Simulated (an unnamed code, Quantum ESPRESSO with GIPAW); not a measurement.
# KH2N: working out the 39K quadrupolar coupling

A plane-wave PAW calculation (PBEsol, the unnamed code) gives this electric field gradient, in 10²¹ V/m² and Cartesian axes, at one K site of KH2N (atom 1; KN6; site symmetry m):

```
      0.5148        0.0000       -0.2191
      0.0000       -0.1812        0.0000
     -0.2191        0.0000       -0.3336
```

39K has spin 3/2, Q = 0.0603 barn and |γ|/2π = 1.9893 MHz/T. The cell is the P2_1/m form of a database entry, atoms relaxed, static and at 0 K. 

**Task.** Find C_Q, η_Q and ν_Q, and the shift and width of the central transition under fast MAS at 11.7 T and 18.8 T.

1. The tensor is symmetric and traceless. Its eigenvalues, ordered by size, are V_xx = -0.1812, V_yy = -0.3868 and V_zz = 0.5680.

2. η_Q = (V_xx − V_yy)/V_zz = 0.362.

3. C_Q = eQV_zz/h. One unit of 10²¹ V/m² with one barn gives 24.18 MHz, so C_Q = 24.18 × 0.0603 × 0.5680 = 0.828 MHz. A spectrum shows its size, not its sign.

4. ν_Q = 3C_Q/[2I(2I−1)] = 0.414 MHz in size, and P_Q = |C_Q|√(1 + η²/3) = 0.846 MHz.

5. The resonances lie at ν0 = 23.28 and 37.40 MHz, so ν_Q/ν0 is 0.018 at most and second order holds. The centre of gravity moves by δ_Q = −(3/40)(P_Q/ν0)² F × 10⁶ ppm, with F = [I(I+1) − 3/4]/[I²(2I−1)²] = 0.3333: -33.0 ppm at 11.7 T and -12.8 ppm at 18.8 T.

6. Summing the second-order term over orientations gives a full width of 76.2 ppm (1.8 kHz) and 29.5 ppm (1.1 kHz). In ppm both fall as 1/B²: (11.7/18.8)² = 0.387. The spinning rate must pass the static width for this shape to show cleanly.

Cost of the run (unnamed code, SCF and fields at the nuclei, PBEsol, KH2N, 8 atoms, k-mesh 6×7×5, cutoff 420 eV): 0.98 s of wall time on 4 threads of Intel Xeon 6975P-C (Granite Rapids), shared host.

[Banner, clock, file and message-heading lines were taken out of the pw.x and gipaw.x logs.]

[Logs are printed without paths, hosts, clocks, repeated set-up lines and the standing remarks that a program may print on its own settings, such as how far it seeks lower states.]

[Hosts, paths, dates, database ids (printed as entryN), source tags and the programs' standing remarks are cut or masked in the printed files.]

[This study's Quantum ESPRESSO runs used a patched development version (8.0dev).]
